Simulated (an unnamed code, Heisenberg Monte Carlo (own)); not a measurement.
# Co3W: checking a spin model with pencil and paper

The couplings of Co3W come from one DFT run. What ordering temperature do they give in mean field, and can the program's values be reproduced by hand?

Program: the unnamed code. Level of theory: PBEsol; plane-wave spin-polarised DFT, collinear, default PAW files, exchange couplings from one run's states. Results are calculated unless marked as measured.

In doubt: couplings from runs with rigid moments are approximate, which bears on exchange couplings and what follows from them.

## 1. Starting point

Symmetry: Pm-3m, No. 221, cubic system. Conventional cell: a = 3.567 Å, b = 3.567 Å, c = 3.567 Å, α = 90.00°, β = 90.00°, γ = 90.00°. Co has 8 Co at 2.52 Å and 4 W at 2.52 Å nearest. W has 12 Co at 2.52 Å nearest. Farther neighbours are not listed.

Coordinates:

```cif
data_structure
_symmetry_space_group_name_H-M 'Pm-3m'
_symmetry_Int_Tables_number 221
_cell_length_a 3.5669
_cell_length_b 3.5669
_cell_length_c 3.5669
_cell_angle_alpha 90.000
_cell_angle_beta 90.000
_cell_angle_gamma 90.000
_cell_volume 45.38
loop_
_atom_site_label
_atom_site_type_symbol
_atom_site_symmetry_multiplicity
_atom_site_Wyckoff_symbol
_atom_site_fract_x
_atom_site_fract_y
_atom_site_fract_z
_atom_site_occupancy
Co1 Co 3 c 0.50000 0.50000 0.00000 1
W1 W 1 a 0.00000 0.00000 0.00000 1
```

## 2. Given

File input.yaml:

```yaml
crystal:
  lattice:
    - [3.5668730067, 0.0, 0.0]
    - [0.0, 3.5668730067, 0.0]
    - [0.0, 0.0, 3.5668730067]
  atoms:
    - { symbol: Co, position: [0.5, 0.5, 0.0], spin: 0.2 }
    - { symbol: Co, position: [0.5, 0.0, 0.5], spin: 0.2 }
    - { symbol: Co, position: [0.0, 0.5, 0.5], spin: 0.2 }
    - { symbol: W, position: [0.0, 0.0, 0.0] }
magnetization:
  spin_polarized: true
kpoints:
  mp_grid: { grid: [10, 10, 10] }
  band_path:
    path:
      - [0.0, 0.0, 0.0]
      - [0.0, 0.5, 0.0]
      - [0.5, 0.5, 0.0]
      - [0.0, 0.0, 0.0]
      - [0.5, 0.5, 0.5]
      - [0.0, 0.5, 0.0]
      - [0.5, 0.5, 0.5]
    npoints: 11
hamiltonian:
  xc: pbesol
scf:
  occupations: { method: fermi_dirac, width: 0.05 }
  lower_state_search: "off"
output:
  write_bands: true
  eigenstates:
    nscf_kmesh: { grid: [12, 12, 12] }
    top_band: c66
    exchange_couplings: { magnetic: [{ species: Co }], moments: constrained }
checkpoint:
  read: ground.run
```

Launch:

```bash
$ dft run input.yaml --threads 2 --pin off --max-ram 5120MiB --backend cpu --events-out ev --progress --plain --runs-dir out
```

Numbers of over 12 decimals in the logs are rounded to 6 here.

The log of the run:

```text
[...]
k-point 0 ↑: bands = [... 29 lower, 21.5446, 21.5446, 21.5446, 23.2216, 23.2216, 24.0206, 24.0206, 24.0206, ... 3 higher]
  k-point 1 ↑: bands = [... 29 lower, 21.2899, 21.2899, 21.5448, 22.7882, 23.1332, 23.4066, 23.4066, 23.9320, ... 3 higher]
  k-point 2 ↑: bands = [... 29 lower, 20.8212, 21.0172, 21.5452, 21.8011, 22.7004, 22.7004, 22.9048, 23.6601, ... 3 higher]
  k-point 55 ↓: bands = [... 29 lower, 21.4693, 21.4693, 21.4693, 21.6110, 21.6110, 21.6110, 23.0542, 23.0542, ... 3 higher]
[key lines of the parts left out:]
SCF converged after 2 iterations
Magnetization: 0.5399 μB (32.7700 up, 32.2300 down)
Free energy (F): -25535.929647 eV
Fermi energy:    21.364010 eV
```

The job ended after 38 min (2 threads of Arm Neoverse V2, shared host; peak memory 2.7 GiB).

This run about the ferromagnetic state, at constrained moments, gave the couplings below. The convention is E = −Σ J_ij e_i·e_j over ordered pairs of unit vectors, so every pair counts twice and J > 0 favours parallel moments. The Co atoms that carry the moments see the same couplings, so one of them stands for all; s is +1 for neighbours whose moment is parallel in this state and −1 for opposed ones.

| distance (Å) | neighbours z | s | J (meV) |
| --- | --- | --- | --- |
| 2.52 | 8 | +1 | 0.325 |
| 3.57 | 4 | +1 | 0.14 |
| 3.57 | 2 | +1 | -0.312 |
| 4.37 | 16 | +1 | 0.109 |
| 5.04 | 4 | +1 | 0.104 |
| 5.04 | 8 | +1 | -0.0373 |
| 5.64 | 16 | +1 | 0.0307 |
| 6.18 | 8 | +1 | 0.0344 |

Shells beyond 6.18 Å are left out: from this cut on the running sum stays, over the next shells, within 2.5 % of the sum out to 7.6 Å, so closeness to the program's value is partly built in; the exercise shows the formula.

## 3. The molecular field

In mean field each spin sees h = 2 J₀ m along its own direction, with J₀ = Σ z s J (the 2 comes from counting each pair twice). For classical unit spins m = coth x − 1/x with x = h/k_BT, which is x/3 for small x, so order sets in at k_BT = 2 J₀/3.

| distance (Å) | z × s × J | term (meV) | running J₀ (meV) | 2 J₀/3k_B (K) |
| --- | --- | --- | --- | --- |
| 2.52 | 8 × (+1) × (0.325) | 2.6 | 2.6 | 20.1 |
| 3.57 | 4 × (+1) × (0.14) | 0.56 | 3.16 | 24.4 |
| 3.57 | 2 × (+1) × (-0.312) | -0.624 | 2.54 | 19.6 |
| 4.37 | 16 × (+1) × (0.109) | 1.74 | 4.28 | 33.1 |
| 5.04 | 4 × (+1) × (0.104) | 0.416 | 4.70 | 36.3 |
| 5.04 | 8 × (+1) × (-0.0373) | -0.298 | 4.40 | 34.0 |
| 5.64 | 16 × (+1) × (0.0307) | 0.491 | 4.89 | 37.8 |
| 6.18 | 8 × (+1) × (0.0344) | 0.275 | 5.16 | 40.0 |

With k_B = 0.08617 meV/K: T = 2 × 5.164 / (3 × 0.08617) = 40.0 K. The program, summing all shells, gives 38.5 K.

## 4. Summary of results

```json
{
 "J₀ from the table": "5.16 meV",
 "mean-field temperature by hand": "40.0 K",
 "mean-field temperature of the program": "38.5 K"
}
```

What this shows: The table gives J₀ = 5.16 meV and a mean-field temperature of 40.0 K, 3.8 % from the program's value. Summed by distance, the neighbours at 2.52 Å support the order most, with 2.6 meV. The negative terms, 2 of 8, work against the order and lower J₀ by 0.922 meV together. Fluctuations lower the estimate: 32.7 K by Tyablikov, 31.5 K by Monte Carlo (own code), smoothed heat-capacity peak and 34.6 K by its susceptibility peak, against 38.5 K in mean field.

Caveats: In sibling runs with other settings (the kind of rotation; 1 of 1 at rigid moments) this order has 37.1 K in mean field. This exercise is set only for crystals whose listed pairs give the program's mean-field value within 4 %, so that agreement is no test of the method. Temperatures are for classical spins of fixed length. Moments collapsed or turned in other starts, so a Heisenberg model is a rough guide here. The cell is a computed entry of a database, at its computed volume; whether it is the phase that this substance takes at low temperature was not checked, so the results belong to this structure alone. The program's own search for lower states was off in the run that this rests on.

[Logs and program files are shortened in this print: banners, set-up blocks, solver, clock and traceback lines can be left out without a mark of their own.]

[Logs are printed without paths, hosts, clocks, repeated set-up lines and the standing remarks that a program may print on its own settings, such as how far it seeks lower states.]

[Hosts, paths, dates, database ids (printed as entryN), source tags and the programs' standing remarks are cut or masked in the printed files.]

[Where a cell is said to come from a database of computed structures, the database is the Materials Project.]
